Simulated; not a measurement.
## I_O in MgO (Fm-3m), charge −1

One charge state (−1) of a substitutional impurity in MgO (Fm-3m), run in a cell of 54 host atoms with 1 O taken out and 1 I put in.

Calculated with an electronic-structure code; plane-wave PAW DFT, r2SCAN; relaxation and single points of a defect supercell at fixed charge in a uniform background.

### Step 1. The structure

The cell holds 54 atoms: 27 Mg, 26 O and 1 I. Its edges and angles: a = 8.925 Å, b = 8.925 Å, c = 8.925 Å, α = 60.0°, β = 60.0°, γ = 60.0°. It derives from MgO (space group Fm-3m). Nearest the centre at fractional (0.500, 0.500, 0.500): I28 at 0.00 Å, Mg47 at 2.10 Å, Mg51 at 2.10 Å, Mg35 at 2.10 Å, Mg45 at 2.10 Å, Mg29 at 2.10 Å, Mg33 at 2.10 Å, O30 at 2.98 Å. The cell carries charge −1.

Screening for the image-charge correction: ε∞ = 3.24, ε0 = 10.37, from a response run on this crystal (DFPT, PBEsol) at that run's own cell.

The cell's shortest repeat is 8.9 Å.

### Step 2. Geometry, r2SCAN

Random displacements of about 0.05 Å break the site symmetry at the start, so that the relaxation can reach a distorted minimum if there is one. Forces are taken at one point at (¼, ¼, ¼). The cell holds 1 electron more than the neutral one, with a uniform background that keeps it neutral on the whole.

Input file qm1.relax/input.yaml:

```yaml
crystal:
  lattice:
    - [0.0, 6.31124291, 6.31124291]
    - [6.31124291, 0.0, 6.31124291]
    - [6.31124291, 6.31124291, 0.0]
  atoms:
    - { symbol: Mg, position: [0.0, 0.0, 0.0] }
    - { symbol: O, position: [0.16666667, 0.16666667, 0.16666667] }
    - { symbol: Mg, position: [0.0, 0.0, 0.33333333] }
    - { symbol: O, position: [0.16666667, 0.16666667, 0.5] }
    - { symbol: Mg, position: [0.0, 0.0, 0.66666667] }
    - { symbol: O, position: [0.16666667, 0.16666667, 0.83333333] }
    - { symbol: Mg, position: [0.0, 0.33333333, 0.0] }
    - { symbol: O, position: [0.16666667, 0.5, 0.16666667] }
    - { symbol: Mg, position: [0.0, 0.33333333, 0.33333333] }
    - { symbol: O, position: [0.16666667, 0.5, 0.5] }
    - { symbol: Mg, position: [0.0, 0.33333333, 0.66666667] }
    - { symbol: O, position: [0.16666667, 0.5, 0.83333333] }
    - { symbol: Mg, position: [0.0, 0.66666667, 0.0] }
    - { symbol: O, position: [0.16666667, 0.83333333, 0.16666667] }
    - { symbol: Mg, position: [0.0, 0.66666667, 0.33333333] }
    - { symbol: O, position: [0.16666667, 0.83333333, 0.5] }
    - { symbol: Mg, position: [0.0, 0.66666667, 0.66666667] }
    - { symbol: O, position: [0.16666667, 0.83333333, 0.83333333] }
    - { symbol: Mg, position: [0.33333333, 0.0, 0.0] }
    - { symbol: O, position: [0.5, 0.16666667, 0.16666667] }
    - { symbol: Mg, position: [0.33333333, 0.0, 0.33333333] }
    - { symbol: O, position: [0.5, 0.16666667, 0.5] }
    - { symbol: Mg, position: [0.33333333, 0.0, 0.66666667] }
    - { symbol: O, position: [0.5, 0.16666667, 0.83333333] }
    - { symbol: Mg, position: [0.33333333, 0.33333333, 0.0] }
    - { symbol: O, position: [0.5, 0.5, 0.16666667] }
    - { symbol: Mg, position: [0.33333333, 0.33333333, 0.33333333] }
    - { symbol: I, position: [0.5, 0.5, 0.5] }
    - { symbol: Mg, position: [0.33333333, 0.33333333, 0.66666667] }
    - { symbol: O, position: [0.5, 0.5, 0.83333333] }
    - { symbol: Mg, position: [0.33333333, 0.66666667, 0.0] }
    - { symbol: O, position: [0.5, 0.83333333, 0.16666667] }
    - { symbol: Mg, position: [0.33333333, 0.66666667, 0.33333333] }
    - { symbol: O, position: [0.5, 0.83333333, 0.5] }
    - { symbol: Mg, position: [0.33333333, 0.66666667, 0.66666667] }
    - { symbol: O, position: [0.5, 0.83333333, 0.83333333] }
    - { symbol: Mg, position: [0.66666667, 0.0, 0.0] }
    - { symbol: O, position: [0.83333333, 0.16666667, 0.16666667] }
    - { symbol: Mg, position: [0.66666667, 0.0, 0.33333333] }
    - { symbol: O, position: [0.83333333, 0.16666667, 0.5] }
    - { symbol: Mg, position: [0.66666667, 0.0, 0.66666667] }
    - { symbol: O, position: [0.83333333, 0.16666667, 0.83333333] }
    - { symbol: Mg, position: [0.66666667, 0.33333333, 0.0] }
    - { symbol: O, position: [0.83333333, 0.5, 0.16666667] }
    - { symbol: Mg, position: [0.66666667, 0.33333333, 0.33333333] }
    - { symbol: O, position: [0.83333333, 0.5, 0.5] }
    - { symbol: Mg, position: [0.66666667, 0.33333333, 0.66666667] }
    - { symbol: O, position: [0.83333333, 0.5, 0.83333333] }
    - { symbol: Mg, position: [0.66666667, 0.66666667, 0.0] }
    - { symbol: O, position: [0.83333333, 0.83333333, 0.16666667] }
    - { symbol: Mg, position: [0.66666667, 0.66666667, 0.33333333] }
    - { symbol: O, position: [0.83333333, 0.83333333, 0.5] }
    - { symbol: Mg, position: [0.66666667, 0.66666667, 0.66666667] }
    - { symbol: O, position: [0.83333333, 0.83333333, 0.83333333] }
  host:
    repeats: [3, 3, 3]
    atoms:
      - { symbol: Mg, position: [0.0, 0.0, 0.0] }
      - { symbol: O, position: [0.5, 0.5, 0.5] }
total_charge: -1
basis:
  ecutwfc: 500
  xc_grid: 2
hamiltonian:
  xc: r2scan
  pseudopotentials: { kind: paw, paw: { folder: soft_1 } }
kpoints:
  mp_grid: { grid: [1, 1, 1], shift: [0.25, 0.25, 0.25] }
scf:
  occupations: { method: fixed }
  max_iter: 60
output:
  forces: true
  charged_corrections:
    epsilon: 3.24
    static_epsilon: 10.37
    defect_position: [0.5, 0.5, 0.5]
relax:
  f_tol: 0.02
  max_steps: 80
  random_displacement: { amplitude: 0.05, seed: 2 }
checkpoint:
  write: "../qm1.relax.run"
  compress: false
  write_wavefunctions: true
  write_every: 100000
```

Run with:

```console
dft run input.yaml --threads 4 --pin off --max-ram 7536MiB --backend cpu --events-out ev --progress --plain --runs-dir out
```

Numbers of over 12 decimals in the logs are rounded to 6 here.

The program printed:

```text
[... repeated set-up lines and file paths are left out, and long positions are rounded to six places ...]
Engine: dft, aarch64-unknown-linux-gnu
Pseudopotentials: kind: paw
Pseudopotential: Mg, paw, valence charge 10, recommended cutoff 500 eV (meta_gga), soft_1/Mg.paw
Pseudopotential: O, paw, valence charge 6, recommended cutoff 500 eV (meta_gga), soft_1/O.paw
Pseudopotential: I, paw, valence charge 17, recommended cutoff 500 eV (meta_gga), soft_1/I.paw
Functional definition: r2SCAN
  parameter k0 = 0.174
  parameter k1 = 0.065
  parameter a1 = 4.9479
  exchange = r2scan_x(k0 = k0, k1 = k1, a1 = a1)
  correlation = r2scan_c
Crystal: 54 atoms, lattice volume = 502.776 Å³
Basis set: ecut = 500 eV, 12675 PW (Γ), exchange–correlation on 144×144×144 points (8 copies of the dense FFT grid, shifted against one another)
Bands: 276, of which v1, the nominal top of the filled ones, is band 222 counted from 1 (221 counted from 0)
Symmetry: 1 space group operations
k-points: 1
Non-local potential: Mg, projectors of the file, l = 0: 3, l = 1: 2, l = 2: 1
Non-local potential: O, projectors of the file, l = 0: 2, l = 1: 2, l = 2: 1
Non-local potential: I, projectors of the file, l = 0: 2, l = 1: 2, l = 2: 2, l = 3: 1
PAW form: soft (Blöchl's): semilocal exchange-correlation on the pseudo side does not see the compensation charge
PAW frozen core: Mg, regenerated for the run's functional (the file was generated under x = pbe(κ = 0.804, μ = 0.219515), c = pbe(β = 0.066725))
PAW frozen core: O, regenerated for the run's functional (the file was generated under x = pbe(κ = 0.804, μ = 0.219515), c = pbe(β = 0.066725))
PAW frozen core: I, regenerated for the run's functional (the file was generated under x = pbe(κ = 0.804, μ = 0.219515), c = pbe(β = 0.066725))
PAW one-centre angular grid: Mg, 302 points (default); XC on 224 Gauss nodes
PAW one-centre angular grid: O, 302 points (default); XC on 160 Gauss nodes
PAW one-centre angular grid: I, 590 points (default); XC on 160 Gauss nodes
Initial density: superposition of atomic densities (chi_scale 0.1, normalization cell, long waves kept (reshape's long-wave potential 0.08 eV rms))
Initial wavefunctions: pseudopotential atomic-orbital guess
Functional: x = r2scan, c = r2scan; τ floored in thin density (d = 2e-4 eV/Å³)
SCF iter   1: F=—  HF=-74364.748093 eV  |F-HF|=—  |Δ(HF+E_count)|=         —  Δρ=7.24e-2  dr2=1.40e1  dr2_τ=1.92e0  ethr=3.10e-3  ⟨swp⟩=7.0  Hψ=806  notcnv=0  defer=51
preconditioner: auto → Resta (q_TF=auto, 2.672 Å⁻¹)  ε∞=3.1  [insulator: Δε(μ)=1.133 eV  Ē_g=16.853 eV  n_scr=168 (ndim 8)  ℏωp=24.5 eV  f_vac=0.000  ε∞_Penn≈3.1]
SCF iter   2: F=—  HF=-74371.916737 eV  |F-HF|=—  |Δ(HF+E_count)|=    7.17e0  Δρ=3.71e-2  dr2=4.23e0  dr2_τ=2.16e-1  ethr=3.10e-3  ⟨swp⟩=3.0  Hψ=493  notcnv=0  defer=51
SCF iter   3: F=—  HF=-74375.180897 eV  |F-HF|=—  |Δ(HF+E_count)|=    3.26e0  Δρ=9.30e-3  dr2=2.23e-1  dr2_τ=3.21e-2  ethr=9.53e-4  ⟨swp⟩=4.0  Hψ=422  notcnv=0  defer=51
SCF iter   4: F=—  HF=-74375.356810 eV  |F-HF|=—  |Δ(HF+E_count)|=   1.76e-1  Δρ=3.24e-3  dr2=4.51e-2  dr2_τ=5.54e-3  ethr=5.02e-5  ⟨swp⟩=2.0  Hψ=388  notcnv=0  defer=51
SCF iter   5: F=—  HF=-74375.352727 eV  |F-HF|=—  |Δ(HF+E_count)|=   4.08e-3  Δρ=7.39e-4  dr2=1.58e-3  dr2_τ=1.44e-4  ethr=1.02e-5  ⟨swp⟩=3.0  Hψ=343  notcnv=0  defer=52
SCF iter   6: F=—  HF=-74375.355641 eV  |F-HF|=—  |Δ(HF+E_count)|=   2.91e-3  Δρ=2.95e-4  dr2=3.35e-4  dr2_τ=3.67e-5  ethr=3.56e-7  ⟨swp⟩=3.0  Hψ=469  notcnv=0  defer=52
SCF iter   7: F=-74375.355643 eV  HF=-74375.355636 eV  |F-HF|=7.49e-6  |Δ(HF+E_count)|=   5.75e-6  Δρ=5.85e-5  dr2=8.88e-6  dr2_τ=1.21e-6  ethr=2.25e-9  ⟨swp⟩=5.0  Hψ=1038  notcnv=0
SCF 1 converged in 7 iterations: F = -74375.355643 eV  dr2 = 8.88e-6
  greatest PAW one-centre occupation: 1.000 electrons in one spin orbital (limit 2), on the Mg atom at site 24 (counted from 0), in its partial waves of l = 0
relax step   1: F+E_penalty+E_count = -74375.35564319 eV  Δ(F+E_penalty+E_count) = +0.000e0 eV  max|allowed force component| = 1.216e1 eV/Å  Δτ_max = 0.0000 Å  (7 SCF iters, dr2 threshold 1.00e-5 eV, accepted)
[... the SCF cycles and remarks between the steps are left out from here to the last step ...]
relax step   2: F+E_penalty+E_count = -74383.25270100 eV  Δ(F+E_penalty+E_count) = -7.897e0 eV  max|allowed force component| = 4.341e0 eV/Å  Δτ_max = 0.1948 Å  (6 SCF iters, dr2 threshold 1.00e-4 eV, accepted)
relax step   3: F+E_penalty+E_count = -74385.13668344 eV  Δ(F+E_penalty+E_count) = -1.884e0 eV  max|allowed force component| = 6.189e-1 eV/Å  Δτ_max = 0.1281 Å  (6 SCF iters, dr2 threshold 1.00e-4 eV, accepted)
relax step   4: F+E_penalty+E_count = -74385.29972304 eV  Δ(F+E_penalty+E_count) = -1.630e-1 eV  max|allowed force component| = 1.373e-1 eV/Å  Δτ_max = 0.0484 Å  (6 SCF iters, dr2 threshold 2.39e-5 eV, accepted)
relax step   5: F+E_penalty+E_count = -74385.31077953 eV  Δ(F+E_penalty+E_count) = -1.106e-2 eV  max|allowed force component| = 2.157e-2 eV/Å  Δτ_max = 0.0115 Å  (5 SCF iters, dr2 threshold 1.18e-6 eV, accepted)
SCF iter   1: F=—  HF=-74385.310370 eV  |F-HF|=—  |Δ(HF+E_count)|=         —  Δρ=1.43e-4  dr2=5.70e-5  dr2_τ=5.52e-4  ethr=7.39e-8  ⟨swp⟩=5.0  Hψ=574  notcnv=0  defer=50
SCF iter   2: F=—  HF=-74385.310937 eV  |F-HF|=—  |Δ(HF+E_count)|=   5.67e-4  Δρ=7.76e-5  dr2=1.60e-5  dr2_τ=1.44e-6  ethr=1.28e-8  ⟨swp⟩=2.0  Hψ=405  notcnv=0  defer=50
SCF iter   3: F=—  HF=-74385.310942 eV  |F-HF|=—  |Δ(HF+E_count)|=   5.45e-6  Δρ=1.20e-5  dr2=3.64e-7  dr2_τ=1.15e-7  ethr=3.61e-9  ⟨swp⟩=2.0  Hψ=453  notcnv=0  defer=50
SCF iter   4: F=-74385.310943 eV  HF=-74385.310943 eV  |F-HF|=3.20e-8  |Δ(HF+E_count)|=   3.82e-7  Δρ=5.05e-6  dr2=5.84e-8  dr2_τ=6.92e-9  ethr=2.25e-11  ⟨swp⟩=5.0  Hψ=908  notcnv=0
SCF 6 converged in 4 iterations: F = -74385.310943 eV  dr2 = 5.84e-8
relax step   6: F+E_penalty+E_count = -74385.31094256 eV  Δ(F+E_penalty+E_count) = -1.630e-4 eV  max|allowed force component| = 4.397e-3 eV/Å  Δτ_max = 0.0014 Å  (4 SCF iters, accepted)
NSCF: frozen V_eff on 1 k-points
the band table was solved once a step of the walk had ended and its energy, with any forces and stress, was formed, with the checks that follow a solve (1164 applications of the Hamiltonian). They found nothing against the state; [...]
iter 1 solved again at ethr=1.32e-11 eV; its pass at ethr=3.10e-3 eV (dr2=5.85e-8 eV) is discarded
SCF iter   1: F=—  HF=-74385.310943 eV  |F-HF|=—  |Δ(HF+E_count)|=         —  Δρ=5.05e-6  dr2=5.84e-8  dr2_τ=6.92e-9  ethr=1.32e-11  ⟨swp⟩=1.0  Hψ=768  notcnv=0
SCF iter   2: F=-74385.310943 eV  HF=-74385.310943 eV  |F-HF|=1.19e-8  |Δ(HF+E_count)|=   2.98e-8  Δρ=2.73e-6  dr2=1.85e-8  dr2_τ=1.44e-9  ethr=1.32e-11  ⟨swp⟩=3.0  Hψ=611  notcnv=0
SCF 7 converged in 2 iterations: F = -74385.310943 eV  dr2 = 1.85e-8
NSCF: frozen V_eff on 1 k-points
the band table was solved once a step of the walk had ended and its energy, with any forces and stress, was formed, with the checks that follow a solve (827 applications of the Hamiltonian). They found nothing against the state; [...]
SCF converged after 2 iterations
Free energy (F): -74385.310943 eV
Harris-Foulkes:  -74385.310943 eV  (|F-HF|=1.19e-8)
Internal energy: -74385.310943 eV  (E = F + TS)
E sigma→0 (E₀):  -74385.310943 eV
Fermi energy:    14.591637 eV
--- Per-component energies (eV) ---
  E_band       = -8473.779745
  E_kinetic    = 6653.524383
  E_local      = -46484.667990  (includes V_loc(G=0)·N_el)
  E_nonlocal   = 6739.017930
  E_hartree    = 15669.849706
  E_xc         = -2720.399185
  E_vxc        = -3891.553347  (∫ρ·V_xc dr)
  E_paw        = -17309.201886  (= ΣΔE_a)
  E_vpaw       = -3076.098959  (= ΣTr[D̂ρ^β])
  E_aug_tail   = 0.006282  (compensation charges beyond the density's cutoff)
  E_vtau       = 246.291717  (kinetic-family band-sum trace: ∫τ·v_τ [+ j·A + Jᵃ·Aᵃ] dr)
  E_ewald      = -36931.975184
  E_core_change = -1.464997  (= ΣΔE_core)
  E_smearing   = -0.000000  (= −TS)
  E_closure    = 0.000000  (closes the sum)
  E_deformation_potential = -19.057543  (in the stress; not in F)
  Σ components = -74385.310943   (vs F -74385.310943, Δ=0.00e0)
--- Forces (eV/Å), atoms counted from 1 ---
  atom   1  Mg     0.00064408     0.00070650    -0.00002376
  atom   2  O      0.00115165     0.00064965     0.00090788
  [... 25 atoms left out ...]
  atom  28  I     -0.00004150     0.00025288     0.00054013
  atom  29  Mg     0.00237293     0.00209378    -0.00041385
  [... 3 atoms left out ...]
  atom  33  Mg     0.00187616     0.00060352     0.00180711
  atom  34  O     -0.00059374     0.00350447    -0.00113254
  atom  35  Mg     0.00106604    -0.00079491    -0.00145991
  [... 4 atoms left out ...]
  atom  40  O     -0.00071337     0.00188755     0.00012931
  [... 3 atoms left out ...]
  atom  44  O     -0.00128802     0.00079690     0.00240509
  atom  45  Mg     0.00062292     0.00167220     0.00206390
  [... 1 atom left out ...]
  atom  47  Mg    -0.00060960     0.00055767    -0.00122297
  [... 3 atoms left out ...]
  atom  51  Mg    -0.00111862    -0.00112981     0.00038902
  [... 3 atoms left out ...]
  max |Σ_I F_I| component: 4.30e-2 eV/Å
--- Charged-cell corrections in eV (Makov–Payne, q = -1.000 e, ε = 10.370) ---
  F (periodic)     = -74385.310943  (uncorrected; the corrections below are reported, never added to it)
  E_corr1          = +0.252188  (monopole, q²α_M/2εL)
  F Makov-Payne    = -74385.058755  (F + E_corr1; no measured alignment; for a localised charge, not one spread in a band: unchecked)
  no potential alignment in this run, which stands beside a crystal: run the host's input off dft write-host-input, and read the two finished runs by dft place-levels (neither reads a slab, a wire or a sheet, whose cell leaves a vacuum)
--- Band table (eV) ---
  k-point 0: bands = ["-66.8997", "-66.8993", "-66.8992", "-66.8990", [... 268 left out ...] "21.8722", "21.8723", "21.9688", "21.9688"]
--- Relaxed structure (6 steps of the walk, 6 accepted, 0 SCFs on fresh bases) ---
  F+E_penalty+E_count = -74385.31094256 eV   max|allowed force component| = 4.397e-3 eV/Å
  atoms:
    - { symbol: Mg, position: [-7.370190630960762e-5, 0.000470, 0.000534] }
    - { symbol: O, position: [0.166240, 0.166790, 0.166883] }
    [... 25 atoms left out ...]
    - { symbol: I, position: [0.499924, 0.500467, 0.500533] }
    - { symbol: Mg, position: [0.307917, 0.308466, 0.692511] }
    [... 3 atoms left out ...]
    - { symbol: Mg, position: [0.307911, 0.692441, 0.308532] }
    - { symbol: O, position: [0.499994, 0.837372, 0.500618] }
    - { symbol: Mg, position: [0.307973, 0.692470, 0.692546] }
    [... 4 atoms left out ...]
    - { symbol: O, position: [0.836881, 0.163526, 0.500551] }
    [... 3 atoms left out ...]
    - { symbol: O, position: [0.836876, 0.500477, 0.163601] }
    - { symbol: Mg, position: [0.691895, 0.308456, 0.308532] }
    [... 1 atom left out ...]
    - { symbol: Mg, position: [0.691924, 0.308516, 0.692551] }
    [... 3 atoms left out ...]
    - { symbol: Mg, position: [0.691931, 0.692477, 0.308587] }
    [... 3 atoms left out ...]
```

Run time: 75 s. Hardware: 4 threads of Arm Neoverse V1, shared host; peak memory 1.6 GiB; 4.7 min of CPU time.

Step by step:

| step | energy less that of the first step (eV) | largest force component (eV/Å) |
| --- | --- | --- |
| 1 | 0.0000 | 12.1631 |
| 2 | -7.8971 | 4.3408 |
| 3 | -9.7810 | 0.6189 |
| 4 | -9.9441 | 0.1373 |
| 5 | -9.9551 | 0.0216 |
| 6 | -9.9553 | 0.0044 |

The atoms that moved most (Å, from the sites as typed, ahead of the random displacement, the mean shift of all atoms taken out):

| atom | dx | dy | dz | length |
| --- | --- | --- | --- | --- |
| Mg45 | -0.320 | 0.000 | 0.000 | 0.320 |
| Mg33 | 0.000 | -0.320 | 0.000 | 0.320 |
| Mg29 | 0.000 | 0.000 | -0.320 | 0.320 |
| Mg51 | 0.000 | 0.000 | 0.320 | 0.320 |
| Mg47 | 0.000 | 0.320 | 0.000 | 0.320 |
| Mg35 | 0.320 | 0.000 | 0.000 | 0.320 |
| O38 | -0.086 | 0.000 | 0.000 | 0.086 |
| O14 | 0.000 | -0.086 | 0.000 | 0.086 |

The largest force component ends at 0.0044 eV/Å, within the tolerance of 0.02 eV/Å. The energy fell by 9.96 eV, counted from the randomly displaced start.

Neighbours of I28 at the end:

| atom | distance (Å) |
| --- | --- |
| Mg29 | 2.424 |
| Mg45 | 2.424 |
| Mg33 | 2.424 |
| Mg35 | 2.424 |
| Mg51 | 2.424 |
| Mg47 | 2.424 |
| O44 | 3.007 |
| O32 | 3.007 |
| O40 | 3.007 |
| O26 | 3.007 |
| O12 | 3.007 |
| O24 | 3.007 |
| O16 | 3.007 |
| O22 | 3.007 |
| O10 | 3.008 |
| O46 | 3.008 |

(Part 1 of 2 ends here.)

[Logs are printed without paths, hosts, clocks, repeated set-up lines and the standing remarks that a program may print on its own settings, such as how far it seeks lower states.]

[Hosts, paths, dates, database ids (printed as entryN), source tags and the programs' standing remarks are cut or masked in the printed files.]

[A defect's name tells the site on which it was built; relaxed atoms can leave that site.]

[For some hosts the program warned that the k-mesh of the response run may be too coarse for force constants and the static dielectric constant; such warnings are not shown here.]
